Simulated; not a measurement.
## SnO2 (P4_2/mnm): H_O, q = 0

Wanted: the geometry of H_O at charge 0 in SnO2 (P4_2/mnm), and the states that it brings. We take a cell of 72 host atoms with 1 O taken out and 1 H put in.

Main program and level: unnamed code; plane-wave PAW DFT, PBEsol and r2SCAN; relaxation and single points of a defect supercell.

## 1. The starting structure

The cell holds 72 atoms: 24 Sn, 47 O and 1 H. Its edges and angles: a = 9.537 Å, b = 9.538 Å, c = 9.634 Å, α = 90.0°, β = 90.0°, γ = 90.0°. It derives from SnO2 (space group P4_2/mnm). Nearest the centre at fractional (0.403, 0.597, 0.500): H28 at 0.00 Å, Sn25 at 2.07 Å, Sn68 at 2.07 Å, Sn62 at 2.07 Å, O47 at 2.61 Å, O69 at 2.92 Å, O63 at 2.92 Å, O33 at 2.92 Å.

As a file:

```xyz
72
Lattice="9.5366 0.0000 0.0000 0.0000 9.5379 0.0000 0.0000 0.0000 9.6341" Properties=species:S:1:pos:R:3 pbc="T T T"
Sn    2.3841    2.3845    1.6057
Sn    0.0000    0.0000    0.0000
O     1.4603    1.4609    0.0000
O     3.8444    0.9235    1.6057
O     0.9239    3.8454    1.6057
O     3.3080    3.3080    0.0000
Sn    2.3841    2.3845    4.8171
Sn    0.0000    0.0000    3.2114
O     1.4603    1.4609    3.2114
O     3.8444    0.9235    4.8171
O     0.9239    3.8454    4.8171
O     3.3080    3.3080    3.2114
Sn    2.3841    2.3845    8.0284
Sn    0.0000    0.0000    6.4228
O     1.4603    1.4609    6.4228
O     3.8444    0.9235    8.0284
O     0.9239    3.8454    8.0284
O     3.3080    3.3080    6.4228
Sn    2.3841    7.1534    1.6057
Sn    0.0000    4.7689    0.0000
O     1.4603    6.2299    0.0000
O     3.8444    5.6925    1.6057
O     0.9239    8.6143    1.6057
O     3.3080    8.0770    0.0000
Sn    2.3841    7.1534    4.8171
Sn    0.0000    4.7689    3.2114
O     1.4603    6.2299    3.2114
H     3.8444    5.6925    4.8171
O     0.9239    8.6143    4.8171
O     3.3080    8.0770    3.2114
Sn    2.3841    7.1534    8.0284
Sn    0.0000    4.7689    6.4228
O     1.4603    6.2299    6.4228
O     3.8444    5.6925    8.0284
O     0.9239    8.6143    8.0284
O     3.3080    8.0770    6.4228
Sn    7.1524    2.3845    1.6057
Sn    4.7683    0.0000    0.0000
O     6.2286    1.4609    0.0000
O     8.6127    0.9235    1.6057
O     5.6921    3.8454    1.6057
O     8.0763    3.3080    0.0000
Sn    7.1524    2.3845    4.8171
Sn    4.7683    0.0000    3.2114
O     6.2286    1.4609    3.2114
O     8.6127    0.9235    4.8171
O     5.6921    3.8454    4.8171
O     8.0763    3.3080    3.2114
Sn    7.1524    2.3845    8.0284
Sn    4.7683    0.0000    6.4228
O     6.2286    1.4609    6.4228
O     8.6127    0.9235    8.0284
O     5.6921    3.8454    8.0284
O     8.0763    3.3080    6.4228
Sn    7.1524    7.1534    1.6057
Sn    4.7683    4.7689    0.0000
O     6.2286    6.2299    0.0000
O     8.6127    5.6925    1.6057
O     5.6921    8.6143    1.6057
O     8.0763    8.0770    0.0000
Sn    7.1524    7.1534    4.8171
Sn    4.7683    4.7689    3.2114
O     6.2286    6.2299    3.2114
O     8.6127    5.6925    4.8171
O     5.6921    8.6143    4.8171
O     8.0763    8.0770    3.2114
Sn    7.1524    7.1534    8.0284
Sn    4.7683    4.7689    6.4228
O     6.2286    6.2299    6.4228
O     8.6127    5.6925    8.0284
O     5.6921    8.6143    8.0284
O     8.0763    8.0770    6.4228
```

Screening for the image-charge correction: ε∞ = (4.60, 4.60, 4.91), ε0 = (13.48, 13.48, 10.41), from a response run on this crystal (DFPT, PBEsol) at that run's own cell.

The cell's shortest repeat is 9.5 Å.

The total moment is held at 1 μB.

## 2. Geometry, PBEsol

Each atom starts 0.05 Å or so off its site in a random direction: a symmetric start keeps its symmetry, and would miss off-centre moves and Jahn–Teller distortions. Forces are taken at one point at (¼, ¼, ¼). The electron count is odd, so at least one spin is unpaired; this run locks the moment at 1 μB.

Input file q0_M1.relax/input.yaml:

```yaml
crystal:
  lattice:
    - [4.76829321, 0.0, 0.0]
    - [0.0, 4.76893569, 0.0]
    - [0.0, 0.0, 3.21137958]
  atoms:
    - { symbol: Sn, position: [0.5, 0.5, 0.5] }
    - { symbol: Sn, position: [0.0, 0.0, 0.0] }
    - { symbol: O, position: [0.3062512, 0.30634092, 0.0] }
    - { symbol: O, position: [0.8062512, 0.19365908, 0.5] }
    - { symbol: O, position: [0.1937488, 0.80634092, 0.5] }
    - { symbol: O, position: [0.6937488, 0.69365908, 0.0] }
  supercell: [2, 2, 3]
  defects: [{ substitution: { at: 27, symbol: H } }]
basis:
  ecutwfc: 420
  xc_grid: 2
hamiltonian:
  xc: pbesol
  pseudopotentials: { kind: paw, paw: { folder: soft_1 }, xc_functional: pbe }
kpoints:
  mp_grid: { grid: [1, 1, 1], shift: [0.25, 0.25, 0.25] }
magnetization:
  spin_polarized: true
  initial_magnetization: 1
  spin_locking: { lock_magnetization: hard }
scf:
  occupations: { method: fixed }
  max_iter: 60
output:
  forces: true
  charged_corrections: { epsilon: [4.6, 4.6, 4.91], static_epsilon: [13.48, 13.48, 10.41] }
relax:
  f_tol: 0.02
  max_steps: 80
  random_displacement: { amplitude: 0.05, seed: 1098 }
checkpoint:
  write: "../q0_M1.relax.run"
  compress: false
  write_wavefunctions: true
  write_every: 100000
```

Launch:

```
dft run input.yaml --threads 4 --pin off --max-ram 15073MiB --backend cpu --events-out ev --progress --plain --runs-dir out
```

Numbers of over 12 decimals in the logs are rounded to 6 here.

Output:

```text
[... repeated set-up lines and file paths are left out, and long positions are rounded to six places ...]
Engine: dft, aarch64-unknown-linux-gnu
Pseudopotentials: kind: paw
Pseudopotential: Sn, paw, valence charge 14, recommended cutoff 420 eV (normal), soft_1/Sn.paw
Pseudopotential: O, paw, valence charge 6, recommended cutoff 420 eV (normal), soft_1/O.paw
Pseudopotential: H, paw, valence charge 1, recommended cutoff 420 eV (normal), soft_1/H.paw
Functional definition: PBEsol
  exchange = pbesol_x
  correlation = pbesol_c
Crystal: 72 atoms, lattice volume = 876.309 Å³
Basis set: ecut = 420 eV, 17113 PW (Γ), exchange–correlation on 128×128×144 points (8 copies of the dense FFT grid, shifted against one another)
Bands: 382, of which v1, the nominal top of the filled ones, is band 310 counted from 1 (309 counted from 0)
Symmetry: 1 space group operations
k-points: 1
Non-local potential: Sn, projectors of the file, l = 0: 2, l = 1: 2, l = 2: 2, l = 3: 1
Non-local potential: O, projectors of the file, l = 0: 2, l = 1: 2, l = 2: 1
Non-local potential: H, projectors of the file, l = 0: 2, l = 1: 1
PAW form: soft (Blöchl's): semilocal exchange-correlation on the pseudo side does not see the compensation charge
PAW frozen core: Sn, regenerated for the run's functional, and the local potential with it (the file was generated under x = pbe(κ = 0.804, μ = 0.219515), c = pbe(β = 0.066725))
PAW frozen core: O, regenerated for the run's functional, and the local potential with it (the file was generated under x = pbe(κ = 0.804, μ = 0.219515), c = pbe(β = 0.066725))
PAW one-centre angular grid: Sn, 590 points (default); XC on 64 Gauss nodes
PAW one-centre angular grid: O, 110 points (default); XC on 64 Gauss nodes
PAW one-centre angular grid: H, 110 points (default); XC on 64 Gauss nodes
Initial density: superposition of atomic densities (chi_scale 0.1, normalization cell, long waves kept (reshape's long-wave potential 0.31 eV rms))
Starting moments: Σ|m| = 1 μB on 72 of 72 sites
Initial wavefunctions: pseudopotential atomic-orbital guess
Functional: x = pbesol(κ = 0.804, μ = 0.123457), c = pbesol(β = 0.046)
SCF iter   1: F=—  HF=-169177.048291 eV  |F-HF|=—  |Δ(HF+E_count)|=         —  Δρ=3.45e-2 (↑3.38e-2 ↓3.45e-2)  dr2=3.10e1  dr2_m=4.59e-2  M=1.000 μB ∫|m|=1.016 μB  β_m=0.30  ethr=3.10e-3  ⟨swp⟩=4.0  Hψ=2454  notcnv=0  defer=140
preconditioner: auto → Resta (q_TF=auto, 2.575 Å⁻¹)  ε∞=3.5  [insulator: Δε(μ)=0.129 eV  Ē_g=19.791 eV  n_scr=250 (ndim 8)  ℏωp=31.2 eV  f_vac=0.000  ε∞_Penn≈3.5]
spin=Collinear: Resta preconditioning applied to the charge; magnetization (m = ρ↑ − ρ↓) channel mixes plain (no charge-response kernel on spin).
SCF iter   2: F=—  HF=-169172.497202 eV  |F-HF|=—  |Δ(HF+E_count)|=    4.55e0  Δρ=2.32e-2 (↑2.25e-2 ↓2.32e-2)  dr2=1.22e1  dr2_m=6.69e-3  M=1.000 μB ∫|m|=1.014 μB  β_m=0.54  ethr=3.10e-3  ⟨swp⟩=2.0  Hψ=832  notcnv=0  defer=141
SCF iter   3: F=—  HF=-169170.211324 eV  |F-HF|=—  |Δ(HF+E_count)|=    2.29e0  Δρ=6.10e-3 (↑6.10e-3 ↓6.03e-3)  dr2=9.06e-1  dr2_m=2.44e-3  M=1.000 μB ∫|m|=1.033 μB  β_m=0.62  ethr=1.98e-3  ⟨swp⟩=2.5  Hψ=1216  notcnv=0  defer=140
SCF iter   4: F=—  HF=-169170.183531 eV  |F-HF|=—  |Δ(HF+E_count)|=   2.78e-2  Δρ=2.32e-3 (↑2.32e-3 ↓2.14e-3)  dr2=1.67e-1  dr2_m=1.04e-3  M=1.000 μB ∫|m|=1.040 μB  β_m=0.59  ethr=1.46e-4  ⟨swp⟩=2.0  Hψ=919  notcnv=0  defer=141
SCF iter   5: F=—  HF=-169170.178660 eV  |F-HF|=—  |Δ(HF+E_count)|=   4.87e-3  Δρ=8.00e-4 (↑8.00e-4 ↓7.52e-4)  dr2=1.61e-2  dr2_m=5.44e-5  M=1.000 μB ∫|m|=1.040 μB  β_m=0.65  ethr=2.70e-5  ⟨swp⟩=2.0  Hψ=983  notcnv=0  defer=141
SCF iter   6: F=—  HF=-169170.186470 eV  |F-HF|=—  |Δ(HF+E_count)|=   7.81e-3  Δρ=3.02e-4 (↑3.02e-4 ↓2.99e-4)  dr2=2.54e-3  dr2_m=3.38e-6  M=1.000 μB ∫|m|=1.040 μB  β_m=0.74  ethr=2.60e-6  ⟨swp⟩=2.0  Hψ=986  notcnv=0  defer=141
SCF iter   7: F=—  HF=-169170.189418 eV  |F-HF|=—  |Δ(HF+E_count)|=   2.95e-3  Δρ=1.92e-4 (↑1.92e-4 ↓1.89e-4)  dr2=1.08e-3  dr2_m=1.77e-6  M=1.000 μB ∫|m|=1.039 μB  β_m=0.65  ethr=4.11e-7  ⟨swp⟩=2.0  Hψ=1071  notcnv=0  defer=141
SCF iter   8: F=—  HF=-169170.189358 eV  |F-HF|=—  |Δ(HF+E_count)|=   5.98e-5  Δρ=3.63e-5 (↑3.61e-5 ↓3.63e-5)  dr2=3.88e-5  dr2_m=4.16e-8  M=1.000 μB ∫|m|=1.039 μB  β_m=0.73  ethr=1.75e-7  ⟨swp⟩=2.0  Hψ=996  notcnv=0  defer=135
SCF iter   9: F=-169170.189376 eV  HF=-169170.189379 eV  |F-HF|=3.22e-6  |Δ(HF+E_count)|=   2.10e-5  Δρ=1.82e-5 (↑1.81e-5 ↓1.82e-5)  dr2=9.97e-6  dr2_m=1.26e-8  M=1.000 μB ∫|m|=1.039 μB  ethr=1.62e-9  ⟨swp⟩=4.0  Hψ=2256  notcnv=0
SCF 1 converged in 9 iterations: F = -169170.189376 eV  dr2 = 9.97e-6
  greatest PAW one-centre occupation: 0.997 electrons in one spin orbital (limit 2), on the Sn atom at site 43 (counted from 0), in its partial waves of l = 2
relax step   1: F+E_penalty+E_count = -169170.18937564 eV  Δ(F+E_penalty+E_count) = +0.000e0 eV  max|allowed force component| = 2.104e0 eV/Å  Δτ_max = 0.0000 Å  (9 SCF iters, dr2 threshold 1.00e-5 eV, accepted)
[... the SCF cycles and remarks between the steps are left out from here to the last step ...]
relax step   2: F+E_penalty+E_count = -169171.79045020 eV  Δ(F+E_penalty+E_count) = -1.601e0 eV  max|allowed force component| = 7.893e-1 eV/Å  Δτ_max = 0.1465 Å  (6 SCF iters, dr2 threshold 1.00e-4 eV, accepted)
relax step   3: F+E_penalty+E_count = -169172.00079842 eV  Δ(F+E_penalty+E_count) = -2.103e-1 eV  max|allowed force component| = 3.275e-1 eV/Å  Δτ_max = 0.1685 Å  (6 SCF iters, dr2 threshold 3.89e-5 eV, accepted)
relax step   4: F+E_penalty+E_count = -169172.05756939 eV  Δ(F+E_penalty+E_count) = -5.677e-2 eV  max|allowed force component| = 6.841e-2 eV/Å  Δτ_max = 0.0536 Å  (6 SCF iters, dr2 threshold 1.51e-5 eV, accepted)
relax step   5: F+E_penalty+E_count = -169172.05922130 eV  Δ(F+E_penalty+E_count) = -1.652e-3 eV  max|allowed force component| = 2.519e-2 eV/Å  Δτ_max = 0.0098 Å  (7 SCF iters, accepted)
SCF iter   1: F=—  HF=-169172.058085 eV  |F-HF|=—  |Δ(HF+E_count)|=         —  Δρ=1.15e-4 (↑1.15e-4 ↓1.10e-4)  dr2=3.52e-4  dr2_m=2.32e-7  M=1.000 μB ∫|m|=1.038 μB  β_m=0.30  ethr=1.19e-6  ⟨swp⟩=4.0  Hψ=1441  notcnv=0  defer=141
SCF iter   2: F=—  HF=-169172.058042 eV  |F-HF|=—  |Δ(HF+E_count)|=   4.30e-5  Δρ=8.34e-5 (↑8.34e-5 ↓7.95e-5)  dr2=1.89e-4  dr2_m=1.31e-7  M=1.000 μB ∫|m|=1.038 μB  β_m=0.65  ethr=5.69e-8  ⟨swp⟩=1.0  Hψ=828  notcnv=0  defer=132
SCF iter   3: F=—  HF=-169172.057988 eV  |F-HF|=—  |Δ(HF+E_count)|=   5.40e-5  Δρ=1.59e-5 (↑1.59e-5 ↓1.57e-5)  dr2=8.06e-6  dr2_m=1.08e-9  M=1.000 μB ∫|m|=1.038 μB  β_m=0.62  ethr=3.05e-8  ⟨swp⟩=2.5  Hψ=1168  notcnv=0  defer=132
SCF iter   4: F=—  HF=-169172.059331 eV  |F-HF|=—  |Δ(HF+E_count)|=   1.34e-3  Δρ=6.05e-6 (↑5.91e-6 ↓6.05e-6)  dr2=1.35e-6  dr2_m=4.67e-10  M=1.000 μB ∫|m|=1.038 μB  β_m=0.72  ethr=1.30e-9  ⟨swp⟩=2.0  Hψ=993  notcnv=0  defer=132
SCF iter   5: F=—  HF=-169172.059331 eV  |F-HF|=—  |Δ(HF+E_count)|=   1.51e-7  Δρ=1.97e-6 (↑1.97e-6 ↓1.96e-6)  dr2=1.38e-7  dr2_m=4.95e-11  M=1.000 μB ∫|m|=1.038 μB  β_m=0.72  ethr=2.18e-10  ⟨swp⟩=2.0  Hψ=1245  notcnv=0  defer=132
SCF iter   6: F=-169172.059331 eV  HF=-169172.059331 eV  |F-HF|=8.09e-9  |Δ(HF+E_count)|=   7.01e-9  Δρ=1.07e-6 (↑1.07e-6 ↓1.06e-6)  dr2=3.57e-8  dr2_m=8.99e-12  M=1.000 μB ∫|m|=1.038 μB  ethr=1.62e-11  ⟨swp⟩=4.0  Hψ=2079  notcnv=0
SCF 6 converged in 6 iterations: F = -169172.059331 eV  dr2 = 3.57e-8
relax step   6: F+E_penalty+E_count = -169172.05933062 eV  Δ(F+E_penalty+E_count) = -1.093e-4 eV  max|allowed force component| = 1.364e-2 eV/Å  Δτ_max = 0.0151 Å  (6 SCF iters, accepted)
NSCF: frozen V_eff on 1 k-points
the band table was solved once a step of the walk had ended and its energy, with any forces and stress, was formed, with the checks that follow a solve (3355 applications of the Hamiltonian). They found nothing against the state; [...]
SCF converged after 6 iterations
Stability checked in part: among states of this total moment the steps that led to this state did not find it unstable. No probe was made; neither looks for a lower state of another moment (fixed_total_moment; see scf.lower_state_search)
Magnetization: 1.0000 μB (310.0000 up, 309.0000 down)
Absolute magnetization: 1.0227 μB (∫|ρ↑−ρ↓|, with the PAW one-centre terms)
Spin contamination: 0.0001 ħ² per cell (⟨S²⟩ above its minimum at these occupations)
Per-site moments (μB) at R_I (Å): [(0.00936457, 0.851079), (0.00755843, 0.850952), (0.011061, 0.850958), [... 69 left out ...]
Free energy (F): -169172.059331 eV
Harris-Foulkes:  -169172.059331 eV  (|F-HF|=8.09e-9)
Internal energy: -169172.059331 eV  (E = F + TS)
E sigma→0 (E₀):  -169172.059331 eV
Fermi energy:    11.191653 (↑ 11.191653, ↓ 8.883753) eV
--- Per-component energies (eV) ---
  E_band       = -1641.258642
  E_kinetic    = 12030.561425
  E_local      = -38506.395864  (includes V_loc(G=0)·N_el)
  E_nonlocal   = 6019.579120
  E_hartree    = 17474.468122
  E_xc         = -6304.025491
  E_vxc        = -6188.410045  (∫ρ·V_xc dr)
  E_paw        = -110589.611826  (= ΣΔE_a)
  E_vpaw       = -9945.575712  (= ΣTr[D̂ρ^β])
  E_aug_tail   = 0.044992  (compensation charges beyond the density's cutoff)
  E_ewald      = -49305.174490
  E_core_change = 8.494681  (= ΣΔE_core)
  E_smearing   = -0.000000  (= −TS)
  E_closure    = -0.000000  (closes the sum)
  Σ components = -169172.059331   (vs F -169172.059331, Δ=0.00e0)
--- Forces (eV/Å), atoms counted from 1 ---
  atom   1  Sn     0.00163121    -0.00038739     0.00243617
  atom   2  Sn     0.00076782     0.00021243     0.00104422
  [... 15 atoms left out ...]
  atom  18  O     -0.00308662    -0.00704941     0.00287036
  [... 6 atoms left out ...]
  atom  25  Sn    -0.00647060     0.00490079     0.00060985
  [... 1 atom left out ...]
  atom  27  O     -0.00012360     0.00161038     0.00104340
  atom  28  H      0.01364479     0.01304181    -0.00052763
  [... 4 atoms left out ...]
  atom  33  O     -0.00205683    -0.00013063     0.00280282
  [... 13 atoms left out ...]
  atom  47  O      0.00741508    -0.00444095    -0.00136412
  [... 14 atoms left out ...]
  atom  62  Sn    -0.00288850     0.00033739     0.00417749
  atom  63  O     -0.00311674    -0.00074047     0.00068741
  [... 4 atoms left out ...]
  atom  68  Sn    -0.00698414    -0.00007227    -0.00158919
  atom  69  O      0.00249213     0.00360392    -0.00249014
  [... 3 atoms left out ...]
  max |Σ_I F_I| component: 8.11e-5 eV/Å
--- Band table (eV) ---
  k-point 0 ↑: bands = ["-11.9566", "-11.8803", "-11.8616", "-11.8157", [... 374 left out ...] "19.7643", "19.7978", "19.8775", "19.9250"]
  k-point 0 ↓: bands = ["-11.9492", "-11.8729", "-11.8545", "-11.8082", [... 374 left out ...] "19.7886", "19.8228", "19.9025", "19.9500"]
--- Relaxed structure (6 steps of the walk, 6 accepted, 0 SCFs on fresh bases) ---
  F+E_penalty+E_count = -169172.05933062 eV   max|allowed force component| = 1.364e-2 eV/Å
  atoms:
    - { symbol: Sn, position: [0.249838, 0.250807, 0.165969] }
    - { symbol: Sn, position: [0.002349, -0.001782, -0.000552] }
    [... 15 atoms left out ...]
    - { symbol: O, position: [0.346528, 0.350878, 0.664120] }
    [... 6 atoms left out ...]
    - { symbol: Sn, position: [0.243708, 0.756872, 0.499423] }
    [... 1 atom left out ...]
    - { symbol: O, position: [0.158633, 0.649321, 0.335650] }
    - { symbol: H, position: [0.404421, 0.594636, 0.499336] }
    [... 4 atoms left out ...]
    - { symbol: O, position: [0.158529, 0.649433, 0.662970] }
    [... 13 atoms left out ...]
    - { symbol: O, position: [0.594507, 0.406082, 0.499455] }
    [... 14 atoms left out ...]
    - { symbol: Sn, position: [0.504033, 0.496603, 0.328753] }
    - { symbol: O, position: [0.649704, 0.654063, 0.334759] }
    [... 4 atoms left out ...]
    - { symbol: Sn, position: [0.504032, 0.496441, 0.670197] }
    - { symbol: O, position: [0.648839, 0.654675, 0.663838] }
    [... 3 atoms left out ...]
```

Elapsed: 3.5 min, on 4 threads of Arm Neoverse V1, shared host; peak memory 3.6 GiB.

Step by step:

| step | energy less that of the first step (eV) | largest force component (eV/Å) |
| --- | --- | --- |
| 1 | 0.0000 | 2.1043 |
| 2 | -1.6011 | 0.7893 |
| 3 | -1.8114 | 0.3275 |
| 4 | -1.8682 | 0.0684 |
| 5 | -1.8698 | 0.0252 |
| 6 | -1.8700 | 0.0136 |

The atoms that moved most (Å, from the sites as typed, ahead of the random displacement, the mean shift of all atoms taken out):

| atom | dx | dy | dz | length |
| --- | --- | --- | --- | --- |
| Sn25 | -0.063 | 0.064 | 0.000 | 0.090 |
| O27 | 0.049 | -0.039 | 0.028 | 0.069 |
| O33 | 0.048 | -0.038 | -0.030 | 0.068 |
| O36 | 0.039 | -0.049 | -0.028 | 0.068 |
| O30 | 0.037 | -0.047 | 0.030 | 0.067 |
| Sn68 | 0.035 | -0.036 | 0.039 | 0.064 |
| Sn62 | 0.035 | -0.034 | -0.039 | 0.063 |
| O69 | -0.044 | 0.012 | -0.022 | 0.051 |

The largest force component ends at 0.0136 eV/Å, within the tolerance of 0.02 eV/Å. The energy fell by 1.87 eV, counted from the randomly displaced start.

Neighbours of H28 at the end:

```csv
atom,distance (Å)
Sn62,2.116
Sn68,2.119
Sn25,2.178
O47,2.554
O12,2.861
O18,2.869
O27,2.873
O33,2.874
O69,2.876
O63,2.882
O30,2.882
O36,2.883
```

(Continued in part 2 of 2.)

[Logs are printed without paths, hosts, clocks, repeated set-up lines and the standing remarks that a program may print on its own settings, such as how far it seeks lower states.]

[Hosts, paths, dates, database ids (printed as entryN), source tags and the programs' standing remarks are cut or masked in the printed files.]

[A defect's name tells the site on which it was built; relaxed atoms can leave that site.]

[For some hosts the program warned that the k-mesh of the response run may be too coarse for force constants and the static dielectric constant; such warnings are not shown here.]
